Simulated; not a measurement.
# Quasiparticle gap of SiS2 (layers cut from the bulk crystal)

Aim: the quasiparticle gap of SiS2 (layers cut from the bulk crystal), starting from PBE.

Program: an electronic-structure code. Level of theory: PBE, then G0W0 on it, plane waves, PAW. Results are calculated unless marked as measured.

**1. Set-up**

The cell holds 12 atoms: 8 S and 4 Si. Its edges and angles: a = 7.947 Å, b = 5.880 Å, c = 33.200 Å, α = 90.0°, β = 90.0°, γ = 90.0°. It derives from SiS2. Vacuum lies along c.

The start is a generated structure, not a measured one. At the settings of the band run the largest force is still 0.09 eV/Å. The Coulomb interaction is cut off across the vacuum.

**2. Relaxation**

A relaxation at this level of theory: leftover forces would pass straight into the levels.

This step: DFT, PBE-D3(BJ), plane waves, PAW; PAW set soft_1.

The input, input.yaml:

```yaml
crystal:
  lattice:
    - [7.94685621, 0.0, 0.0]
    - [0.0, 5.8795711752, 0.0]
    - [0.0, 0.0, 33.2]
  atoms:
    - { symbol: S, position: [0.64643501, 0.01583565, 0.4545304978] }
    - { symbol: S, position: [0.85356499, 0.51583565, 0.4545304978] }
    - { symbol: S, position: [0.10322235, 0.98007174, 0.4584499137] }
    - { symbol: S, position: [0.39677765, 0.48007174, 0.4584499137] }
    - { symbol: Si, position: [0.86453094, 0.85404008, 0.4781171884] }
    - { symbol: Si, position: [0.63546906, 0.35404008, 0.4781171884] }
    - { symbol: Si, position: [0.36453094, 0.51722014, 0.5218828116] }
    - { symbol: Si, position: [0.13546906, 0.01722014, 0.5218828116] }
    - { symbol: S, position: [0.89677765, 0.89118848, 0.5415500863] }
    - { symbol: S, position: [0.60322235, 0.39118848, 0.5415500863] }
    - { symbol: S, position: [0.14643501, 0.35542457, 0.5454695022] }
    - { symbol: S, position: [0.35356499, 0.85542457, 0.5454695022] }
  periodic: [true, true, false]
kpoints:
  mp_grid: { grid: [2, 4, 1] }
hamiltonian:
  xc: pbe
  dispersion: d3bj
  pseudopotentials: { kind: paw, paw: { folder: soft_1 } }
scf:
  occupations: { method: fermi_dirac, width: 0.02 }
relax:
  f_tol: 0.01
  max_steps: 100
  cell: {}
```

The run is started by

```sh
dft run input.yaml --threads 4 --pin off --max-ram 17510MiB --backend cpu --events-out ev --progress --plain --runs-dir out
```

Numbers of over 12 decimals in the logs are rounded to 6 here.

The program printed:

```text
Engine: dft, aarch64-unknown-linux-gnu
Pseudopotentials: kind: paw
Pseudopotential: S, paw, valence charge 6, recommended cutoff 420 eV (normal), soft_1/S.paw
Pseudopotential: Si, paw, valence charge 4, recommended cutoff 420 eV (normal), soft_1/Si.paw
Functional definition: PBE
  parameter kappa = 0.804
  parameter beta = 0.066725
  exchange = pbe_x(kappa = kappa, mu = beta*pi^2/3)
  correlation = pbe_c(beta = beta)
Crystal: 12 atoms, lattice volume = 1551.240 Å³
Basis set: ecut = 420 eV, 30347 PW (Γ), exchange–correlation on 108×80×450 points (8 copies of the dense FFT grid, shifted against one another)
Bands: 44, of which v1, the nominal top of the filled ones, is band 32 counted from 1 (31 counted from 0)
Symmetry: 4 space group operations
Space group: P21/c (ITA 14), of the structure as read, at distance tolerance 1.2e-4 Å
k-points: 6 of 8
Non-local potential: S, projectors of the file, l = 0: 2, l = 1: 2, l = 2: 1
Non-local potential: Si, projectors of the file, l = 0: 2, l = 1: 2, l = 2: 1
PAW form: soft (Blöchl's): semilocal exchange-correlation on the pseudo side does not see the compensation charge
PAW one-centre angular grid: S, 110 points (default); XC on 64 Gauss nodes
PAW one-centre angular grid: Si, 110 points (default); XC on 64 Gauss nodes
Initial density: superposition of atomic densities (neutral atoms: chi_scale 0, normalization atom)
Initial wavefunctions: pseudopotential atomic-orbital guess
Functional: x = pbe(κ = 0.804, μ = 0.219515), c = pbe(β = 0.066725)
SCF iter   1: F=—  HF=-9771.661090 eV  |F-HF|=—  |Δ(HF+E_count)|=         —  Δρ=1.89e-2  dr2=6.08e0  ethr=3.10e-3  ⟨swp⟩=17.7  Hψ=2421  notcnv=0
preconditioner: auto → Resta (q_TF=auto, 1.604 Å⁻¹)  ε∞=1.5  [insulator: Δε(μ)=3.876 eV  Ē_g=10.424 eV  σ=0.020 eV  W_gap=1.00  n_scr=114 (ndim 8)  ℏωp=7.5 eV  f_vac=0.778  D(μ)=0.00/eV (n_scr^D=0)  ε∞_Penn≈1.5  vacuum switching on, ρ_ref=7.9e-3 e/Å³]
SCF iter   2: F=—  HF=-9769.917735 eV  |F-HF|=—  |Δ(HF+E_count)|=    1.74e0  Δρ=7.90e-3  dr2=6.23e-1  ethr=3.10e-3  ⟨swp⟩=3.0  Hψ=549  notcnv=0  defer=45
SCF iter   3: F=—  HF=-9769.851088 eV  |F-HF|=—  |Δ(HF+E_count)|=   6.66e-2  Δρ=2.42e-3  dr2=8.57e-2  ethr=9.73e-4  ⟨swp⟩=3.5  Hψ=479  notcnv=0  defer=45
SCF iter   4: F=—  HF=-9769.850372 eV  |F-HF|=—  |Δ(HF+E_count)|=   7.16e-4  Δρ=8.05e-4  dr2=2.86e-2  ethr=1.34e-4  ⟨swp⟩=4.2  Hψ=569  notcnv=0  defer=45
SCF iter   5: F=—  HF=-9769.843820 eV  |F-HF|=—  |Δ(HF+E_count)|=   6.55e-3  Δρ=1.29e-4  dr2=2.82e-4  ethr=4.47e-5  ⟨swp⟩=3.0  Hψ=407  notcnv=0  defer=45
SCF iter   6: F=—  HF=-9769.843933 eV  |F-HF|=—  |Δ(HF+E_count)|=   1.14e-4  Δρ=5.97e-5  dr2=3.78e-5  ethr=4.41e-7  ⟨swp⟩=4.0  Hψ=736  notcnv=0  defer=45
SCF iter   7: F=—  HF=-9769.844038 eV  |F-HF|=—  |Δ(HF+E_count)|=   1.05e-4  Δρ=1.50e-5  dr2=5.27e-6  ethr=5.90e-8  ⟨swp⟩=2.7  Hψ=489  notcnv=0  defer=45
SCF iter   8: F=—  HF=-9769.844039 eV  |F-HF|=—  |Δ(HF+E_count)|=   6.81e-7  Δρ=4.19e-6  dr2=4.91e-7  ethr=8.23e-9  ⟨swp⟩=3.2  Hψ=498  notcnv=0  defer=45
SCF iter   9: F=-9769.844039 eV  HF=-9769.844039 eV  |F-HF|=1.94e-8  |Δ(HF+E_count)|=   8.10e-9  Δρ=1.31e-6  dr2=2.04e-8  ethr=1.56e-10  ⟨swp⟩=7.0  Hψ=1348  notcnv=0
SCF 1 converged in 9 iterations: F = -9769.844039 eV  dr2 = 2.04e-8
  greatest PAW one-centre occupation: 0.864 electrons in one spin orbital (limit 2), on the S atom at site 9 (counted from 0), in its partial waves of l = 0
relax step   1: F+E_penalty+E_count = -9769.84403900 eV  Δ(F+E_penalty+E_count) = +0.000e0 eV  max|allowed force component| = 2.541e-1 eV/Å  Δτ_max = 0.0000 Å  P = +0.276 N/m  Ω = 1551.240 Å³  fix = [c, alpha, beta]  reactions: c +0.000 N/m; alpha -0.000 N/m/rad  (9 SCF iters, dr2 threshold 1.00e-7 eV, accepted)
[...]
relax step   2: F+E_penalty+E_count = -9769.87445787 eV  Δ(F+E_penalty+E_count) = -3.042e-2 eV  max|allowed force component| = 5.737e-2 eV/Å  Δτ_max = 0.0406 Å  P = +0.037 N/m  Ω = 1529.874 Å³  energy of the carried Pulay correction = +2.294e-4 eV  fix = [c, alpha, beta]  reactions: c -0.000 N/m; alpha -0.000 N/m/rad  (6 SCF iters, dr2 threshold 1.20e-6 eV, accepted)
[...]
relax step   3: F+E_penalty+E_count = -9769.88211832 eV  Δ(F+E_penalty+E_count) = -7.660e-3 eV  max|allowed force component| = 2.387e-2 eV/Å  Δτ_max = 0.0354 Å  P = -0.132 N/m  Ω = 1519.233 Å³  energy of the carried Pulay correction = +3.449e-4 eV  fix = [c, alpha, beta]  reactions: c -0.000 N/m; alpha +0.000 N/m/rad  (6 SCF iters, dr2 threshold 2.06e-7 eV, accepted)
[...]
relax step   4: F+E_penalty+E_count = -9769.88679533 eV  Δ(F+E_penalty+E_count) = -4.677e-3 eV  max|allowed force component| = 5.576e-2 eV/Å  Δτ_max = 0.0324 Å  P = +0.002 N/m  Ω = 1504.149 Å³  energy of the carried Pulay correction = +5.099e-4 eV  fix = [c, alpha, beta]  reactions: c +0.000 N/m; alpha -0.000 N/m/rad  (7 SCF iters, dr2 threshold 7.91e-8 eV, accepted)
[...]
relax step   5: F+E_penalty+E_count = -9769.88952608 eV  Δ(F+E_penalty+E_count) = -2.731e-3 eV  max|allowed force component| = 2.316e-2 eV/Å  Δτ_max = 0.0245 Å  P = -0.005 N/m  Ω = 1496.151 Å³  energy of the carried Pulay correction = +5.981e-4 eV  fix = [c, alpha, beta]  reactions: c -0.000 N/m; alpha +0.000 N/m/rad  (6 SCF iters, dr2 threshold 1.94e-7 eV, accepted)
[...]
relax step   6: F+E_penalty+E_count = -9769.88968175 eV  Δ(F+E_penalty+E_count) = -1.557e-4 eV  max|allowed force component| = 1.919e-3 eV/Å  Δτ_max = 0.0042 Å  P = -0.004 N/m  Ω = 1494.650 Å³  energy of the carried Pulay correction = +6.147e-4 eV  fix = [c, alpha, beta]  reactions: c -0.000 N/m; alpha -0.000 N/m/rad  (5 SCF iters, dr2 threshold 3.35e-8 eV, accepted)
[...]
relax step   7: F+E_penalty+E_count = -9769.88913113 eV  Δ(F+E_penalty+E_count) = +5.506e-4 eV  max|allowed force component| = 1.877e-3 eV/Å  Δτ_max = 0.0000 Å  P = -0.005 N/m  Ω = 1494.650 Å³  fix = [c, alpha, beta]  reactions: c -0.000 N/m; alpha -0.000 N/m/rad  stress off target by 9.91e-3 N/m on what of the cell is left free  SCF on the basis re-selected at this cell (its energy is not comparable with the rows above)  (6 SCF iters)
basis re-selected at this cell: Δ(F+E_penalty+E_count) = +5.506e-4 eV, ΔP = -0.000 N/m vs the last step (what re-selecting the basis moved, of the pressure what is left beyond the Pulay correction that the steps carried, after the strain that the cell walked since its last selection, with what the two solves' SCF thresholds leave and, on support functions, any second-order correction that the steps lacked; it is no m [...]
SCF converged after 6 iterations
Free energy (F): -9769.889131 eV
Harris-Foulkes:  -9769.889131 eV  (|F-HF|=7.28e-11)
Internal energy: -9769.889131 eV  (E = F + TS)
E sigma→0 (E₀):  -9769.889131 eV
Fermi energy:    -4.841401 eV
--- Per-component energies (eV) ---
  E_band       = -745.826980
  E_kinetic    = 1016.289063
  E_local      = -56101.024191  (includes V_loc(G=0)·N_el)
  E_nonlocal   = 363.282553
  E_hartree    = 27456.397731
  E_xc         = -937.799653
  E_vxc        = -853.240842  (∫ρ·V_xc dr)
  E_paw        = -6914.490742  (= ΣΔE_a)
  E_vpaw       = -83.929229  (= ΣTr[D̂ρ^β])
  E_aug_tail   = 0.000137  (compensation charges beyond the density's cutoff)
  E_ewald      = 25349.780138
  E_disp       = -2.324166  (pairwise vdW)
  E_smearing   = -0.000000  (= −TS)
  E_closure    = 0.000000  (closes the sum)
  Σ components = -9769.889131   (vs F -9769.889131, Δ=0.00e0)
--- Forces (eV/Å), atoms counted from 1 ---
  atom   1  S     -0.00075149     0.00069839    -0.00104452
  atom   2  S      0.00075149     0.00069839    -0.00104452
  atom   3  S     -0.00150623    -0.00051539    -0.00032286
  atom   4  S      0.00150623    -0.00051539    -0.00032286
  atom   5  Si     0.00187684    -0.00006116    -0.00054037
  atom   6  Si    -0.00187684    -0.00006116    -0.00054037
  atom   7  Si     0.00187684     0.00006116     0.00054037
  atom   8  Si    -0.00187684     0.00006116     0.00054037
  atom   9  S      0.00150623     0.00051539     0.00032286
  atom  10  S     -0.00150623     0.00051539     0.00032286
  atom  11  S     -0.00075149    -0.00069839     0.00104452
  atom  12  S      0.00075149    -0.00069839     0.00104452
  max |Σ_I F_I| component: 2.17e-19 eV/Å
--- 2D stress c σ (N/m, compression-positive) ---
       -0.009912       0.000000      -0.000000
        0.000000       0.000541       0.000000
       -0.000000       0.000000      -0.000000
  P = ½ c Tr σ = -0.0047 N/m
--- Relaxed structure (6 steps of the walk, 6 accepted, 1 SCFs on fresh bases) ---
  F+E_penalty+E_count = -9769.88913113 eV   max|allowed force component| = 1.877e-3 eV/Å   (the final SCF, on the basis selected at the relaxed cell)
  cell:  # Å, volume = 1494.6501 Å³
    - [7.683286, 0, 0]
    - [0, 5.859417, 0]
    - [0, 0, 33.2]
  atoms:
    - { symbol: S, position: [0.638113, 0.011158, 0.452513] }
    - { symbol: S, position: [0.861887, 0.511158, 0.452513] }
    - { symbol: S, position: [0.111728, 0.986868, 0.458952] }
    - { symbol: S, position: [0.388272, 0.486868, 0.458952] }
    - { symbol: Si, position: [0.864251, 0.850275, 0.477013] }
    - { symbol: Si, position: [0.635749, 0.350275, 0.477013] }
    - { symbol: Si, position: [0.364251, 0.520985, 0.522987] }
    - { symbol: Si, position: [0.135749, 0.020985, 0.522987] }
    - { symbol: S, position: [0.888272, 0.884392, 0.541048] }
    - { symbol: S, position: [0.611728, 0.384392, 0.541048] }
    - { symbol: S, position: [0.138113, 0.360102, 0.547487] }
    - { symbol: S, position: [0.361887, 0.860102, 0.547487] }
```

Run time: 52 s. Hardware: 4 threads of Arm Neoverse V1, shared host; peak memory 2.1 GiB; 3.4 min of CPU time.

Step by step:

| step | energy less that of the first step (eV) | largest force component (eV/Å) | volume (Å³) |
| --- | --- | --- | --- |
| 1 | 0.0000 | 0.2541 | 1551.24 |
| 2 | -0.0304 | 0.0574 | 1529.87 |
| 3 | -0.0381 | 0.0239 | 1519.23 |
| 4 | -0.0428 | 0.0558 | 1504.15 |
| 5 | -0.0455 | 0.0232 | 1496.15 |
| 6 | -0.0456 | 0.0019 | 1494.65 |
| 7* | -0.0451 | 0.0019 | 1494.65 |

Relaxation steps marked * repeat the geometry before them on a plane-wave basis chosen anew for their cell, so energy and pressure can jump there.

Forces are held to the 4 operations that the run works with; a distortion that breaks them can't arise in this run.

| cell as run | before | after | change |
| --- | --- | --- | --- |
| a (Å) | 7.947 | 7.683 | -3.3 % |
| b (Å) | 5.880 | 5.859 | -0.3 % |

The atoms that moved most (Å, along periodic axes as changes of fractional coordinates times the final cell, across vacuum about the mean position):

| atom | dx | dy | dz | length |
| --- | --- | --- | --- | --- |
| S12 | 0.064 | 0.027 | 0.067 | 0.097 |
| S11 | -0.064 | 0.027 | 0.067 | 0.097 |
| S1 | -0.064 | -0.027 | -0.067 | 0.097 |
| S2 | 0.064 | -0.027 | -0.067 | 0.097 |
| S3 | 0.065 | 0.040 | 0.017 | 0.078 |
| S9 | -0.065 | -0.040 | -0.017 | 0.078 |
| S4 | -0.065 | 0.040 | 0.017 | 0.078 |
| S10 | 0.065 | -0.040 | -0.017 | 0.078 |

**3. The PBE band structure**

Levels along a band path, at the cheap level, show where the edges lie and whether the meshes to come will hold them.

This step: DFT, PBE, plane waves, PAW; PAW set soft_1.

The cell differs from the one that the last finished run ended in (c 33.200 → 29.500 Å).

The input, input.yaml:

```yaml
crystal:
  lattice:
    - [7.6832864117, 0.0, 0.0]
    - [0.0, 5.8594174778, 0.0]
    - [0.0, 0.0, 29.5]
  atoms:
    - { symbol: S, position: [0.6381132461, 0.0111577225, 0.4465568586] }
    - { symbol: S, position: [0.8618867539, 0.5111577225, 0.4465568586] }
    - { symbol: S, position: [0.1117276746, 0.9868682751, 0.4538040916] }
    - { symbol: S, position: [0.3882723254, 0.4868682751, 0.4538040916] }
    - { symbol: Si, position: [0.864250612, 0.8502751784, 0.4741294159] }
    - { symbol: Si, position: [0.635749388, 0.3502751784, 0.4741294159] }
    - { symbol: Si, position: [0.364250612, 0.5209850416, 0.5258705841] }
    - { symbol: Si, position: [0.135749388, 0.0209850416, 0.5258705841] }
    - { symbol: S, position: [0.8882723254, 0.8843919449, 0.5461959084] }
    - { symbol: S, position: [0.6117276746, 0.3843919449, 0.5461959084] }
    - { symbol: S, position: [0.1381132461, 0.3601024975, 0.5534431414] }
    - { symbol: S, position: [0.3618867539, 0.8601024975, 0.5534431414] }
  periodic: [true, true, false]
kpoints:
  mp_grid: { grid: [2, 4, 1] }
  band_path:
    path: [[0, 0, 0], [0.5, 0, 0], [0.5, 0.5, 0], [0, 0.5, 0], [0, 0, 0]]
    npoints: 10
hamiltonian:
  xc: pbe
  pseudopotentials: { kind: paw, paw: { folder: soft_1 } }
scf:
  occupations: { method: fermi_dirac, width: 0.02 }
  n_extra_bands: 8
output:
  eigenvalues: true
  forces: true
  stress: true
  write_density: true
  write_potential: true
  elf: true
  volumetric_format: npy
```

The program printed:

```text
[...]
Crystal: 12 atoms, lattice volume = 1328.078 Å³
Basis set: ecut = 420 eV, 25893 PW (Γ), exchange–correlation on 108×80×400 points (8 copies of the dense FFT grid, shifted against one another)
Bands: 40, of which v1, the nominal top of the filled ones, is band 32 counted from 1 (31 counted from 0)
Symmetry: 4 space group operations
[...]
k-points: 6 of 8
[...]
SCF iter   1: F=—  HF=-9769.349611 eV  |F-HF|=—  |Δ(HF+E_count)|=         —  Δρ=2.02e-2  dr2=5.98e0  ethr=3.10e-3  ⟨swp⟩=18.0  Hψ=2175  notcnv=0
[...]
SCF iter   9: F=-9767.564962 eV  HF=-9767.564962 eV  |F-HF|=1.72e-8  |Δ(HF+E_count)|=   4.75e-8  Δρ=1.16e-6  dr2=1.57e-8  ethr=1.56e-10  ⟨swp⟩=32.3  Hψ=3304  notcnv=0
SCF 1 converged in 9 iterations: F = -9767.564962 eV  dr2 = 1.57e-8
[...]
NSCF: frozen V_eff on 41 k-points
SCF converged after 9 iterations
Free energy (F): -9767.564962 eV
[...]
Internal energy: -9767.564962 eV  (E = F + TS)
E sigma→0 (E₀):  -9767.564962 eV
Fermi energy:    -4.841399 eV
[...]
--- Forces (eV/Å), atoms counted from 1 ---
  atom   1  S      0.01079430     0.01227242    -0.08601076
  atom   2  S     -0.01079430     0.01227242    -0.08601076
  atom   3  S     -0.01304148    -0.00968793    -0.06803397
  atom   4  S      0.01304148    -0.00968793    -0.06803397
  atom   5  Si     0.01023878     0.00519095    -0.04460283
  atom   6  Si    -0.01023878     0.00519095    -0.04460283
  atom   7  Si     0.01023878    -0.00519095     0.04460283
  atom   8  Si    -0.01023878    -0.00519095     0.04460283
  atom   9  S      0.01304148     0.00968793     0.06803397
  atom  10  S     -0.01304148     0.00968793     0.06803397
  atom  11  S      0.01079430    -0.01227242     0.08601076
  atom  12  S     -0.01079430    -0.01227242     0.08601076
  max |Σ_I F_I| component: 3.47e-18 eV/Å
--- 2D stress c σ (N/m, compression-positive) ---
        0.947092      -0.000000       0.000000
       -0.000000       0.944888       0.000000
        0.000000       0.000000       0.000000
  P = ½ c Tr σ = 0.9460 N/m
--- Band table (eV; the first three rows and the last of 6) ---
  k-point 0: bands = [... 28 lower, -6.8133, -6.7880, -6.7291, -6.5801, -3.0273, -2.7614, -2.4205, -2.2673, ... 4 higher]
  k-point 1: bands = [... 28 lower, -7.0256, -6.9201, -6.7921, -6.7453, -2.9765, -2.7691, -2.7075, -2.2018, ... 4 higher]
  k-point 2: bands = [... 28 lower, -6.7454, -6.7454, -6.6779, -6.6779, -3.1772, -3.1772, -2.6235, -2.6235, ... 4 higher]
  k-point 5: bands = [... 28 lower, -6.8529, -6.8529, -6.5228, -6.5228, -2.4781, -2.4781, -2.3387, -2.3387, ... 4 higher]
  ° read free of the cell's end (the report's vacuum.weakly_bound_levels)
```

The job ended after 30 s (4 threads; peak memory 2.1 GiB).

Numbers from this step:

| Quantity | Value |
| --- | --- |
| filled bands | 32 |
| gap | 3.285 eV |
| valence top at | k = (0.500, 0.350, 0.000) |
| conduction bottom at | k = (0.000, 0.450, 0.000) |
| least direct gap | 3.478 eV |
| cell height | 29.50 Å |
| thickness between outer atoms | 3.153 Å |
| ionisation potential (top face) | 6.483 eV |
| electron affinity (top face) | 3.197 eV |

The gap is indirect, with the least direct gap 0.19 eV higher.

Electronic bands along the path, in eV, zero at the top of the highest nominally filled band:

| point | band 29 | band 30 | band 31 | band 32 | band 33 | band 34 | band 35 | band 36 |
| --- | --- | --- | --- | --- | --- | --- | --- | --- |
| Γ | -0.33 | -0.31 | -0.25 | -0.10 | 3.46 | 3.72 | 4.06 | 4.22 |
| halfway | -0.39 | -0.37 | -0.27 | -0.24 | 3.58 | 4.06 | 4.25 | 4.38 |
| X | -0.60 | -0.60 | -0.29 | -0.29 | 3.94 | 3.94 | 4.38 | 4.38 |
| halfway | -0.53 | -0.53 | -0.05 | -0.05 | 3.95 | 3.95 | 4.05 | 4.05 |
| S | -0.37 | -0.37 | -0.04 | -0.04 | 4.00 | 4.00 | 4.14 | 4.14 |
| halfway | -0.34 | -0.34 | -0.10 | -0.10 | 3.57 | 3.57 | 3.94 | 3.94 |
| Y | -0.26 | -0.26 | -0.20 | -0.20 | 3.31 | 3.31 | 3.86 | 3.86 |
| halfway | -0.54 | -0.44 | -0.31 | -0.26 | 3.51 | 3.71 | 3.78 | 4.28 |
| Γ | -0.33 | -0.31 | -0.25 | -0.10 | 3.46 | 3.72 | 4.06 | 4.22 |

Electrostatic potential energy in the ca plane at fractional y = 0.011, with atoms of S and Si within 0.2 Å of it. With pseudopotentials it is smooth inside the atoms' cores, unlike the true potential.

Values in eV, 11 rows by 16 columns, each cell a mean:
```
  0   0   0   0  -1  -6  -9  -8 -17  -4   0   0   0   0   0   0
  0   0   0   0  -1  -7 -13  -7 -19  -4   0   0   0   0   0   0
  0   0   0   0  -3 -16  -8  -3  -3  -1   0   0   0   0   0   0
  0   0   0   0 -12 -37 -14  -1   0   0   0   0   0   0   0   0
  0   0   0   0  -9 -34 -10   0   0   0   0   0   0   0   0   0
  0   0   0   0  -2  -6  -2   0  -2  -1   0   0   0   0   0   0
  0   0   0   0   0  -1  -1  -2 -11  -4   0   0   0   0   0   0
  0   0   0   0   0  -2  -2  -6 -12  -4   0   0   0   0   0   0
  0   0   0   0  -2 -19 -12 -26 -21  -3   0   0   0   0   0   0
  0   0   0   0  -6 -37 -25 -29 -27  -3   0   0   0   0   0   0
  0   0   0   0  -4 -27 -16 -21 -16  -3   0   0   0   0   0   0
```
Columns run along c (16.0 Å, from fractional 0.26 to 0.81 of the cell; values clipped at the 3rd and 97th percentile), rows up along a (7.7 Å). Atoms in or near the plane, at fractional coordinates: S at (0.45, 0.64), S at (0.45, 0.11), Si at (0.53, 0.14).

ELF in the ca plane at fractional y = 0.011, with atoms of S and Si within 0.2 Å of it. It is the smooth field of the valence electrons, not physical close to the nuclei.

Values, 11 rows by 16 columns, each cell a mean:
```
0.00 0.00 0.00 0.01 0.14 0.58 0.49 0.51 0.82 0.55 0.07 0.00 0.00 0.00 0.00 0.00
0.00 0.00 0.00 0.03 0.15 0.43 0.41 0.64 0.89 0.75 0.15 0.00 0.00 0.00 0.00 0.00
0.00 0.00 0.02 0.29 0.72 0.79 0.57 0.32 0.72 0.50 0.06 0.00 0.00 0.00 0.00 0.00
0.00 0.00 0.05 0.49 0.89 0.34 0.64 0.08 0.09 0.04 0.00 0.00 0.00 0.00 0.00 0.00
0.00 0.00 0.04 0.42 0.87 0.64 0.74 0.06 0.06 0.04 0.01 0.00 0.00 0.00 0.00 0.00
0.00 0.00 0.01 0.15 0.57 0.77 0.42 0.19 0.63 0.48 0.11 0.01 0.00 0.00 0.00 0.00
0.00 0.00 0.00 0.01 0.05 0.10 0.04 0.45 0.83 0.74 0.27 0.02 0.00 0.00 0.00 0.00
0.00 0.00 0.00 0.01 0.17 0.35 0.18 0.48 0.74 0.56 0.17 0.01 0.00 0.00 0.00 0.00
0.00 0.00 0.00 0.11 0.69 0.82 0.70 0.48 0.59 0.23 0.03 0.00 0.00 0.00 0.00 0.00
0.00 0.00 0.00 0.16 0.78 0.42 0.72 0.48 0.34 0.10 0.01 0.00 0.00 0.00 0.00 0.00
0.00 0.00 0.00 0.07 0.58 0.70 0.63 0.48 0.71 0.20 0.01 0.00 0.00 0.00 0.00 0.00
```
Columns run along c (16.0 Å, from fractional 0.26 to 0.81 of the cell), rows up along a (7.7 Å). Atoms in or near the plane, at fractional coordinates: S at (0.45, 0.64), S at (0.45, 0.11), Si at (0.53, 0.14).

(Part 1 of 2 ends here.)

[Paths, hosts, dates, memory and timing lines, banners, echoed tables and standing remarks are left out of the program output.]

[Logs are printed without paths, hosts, clocks, repeated set-up lines and the standing remarks that a program may print on its own settings, such as how far it seeks lower states.]

[Runs of the session that timed out or met a known fault of the program may be left out.]

[Cells called generated may have been cut or substituted from an entry of the Crystallography Open Database or the Materials Project.]

[Hosts, paths, dates, database ids (printed as entryN), source tags and the programs' standing remarks are cut or masked in the printed files.]
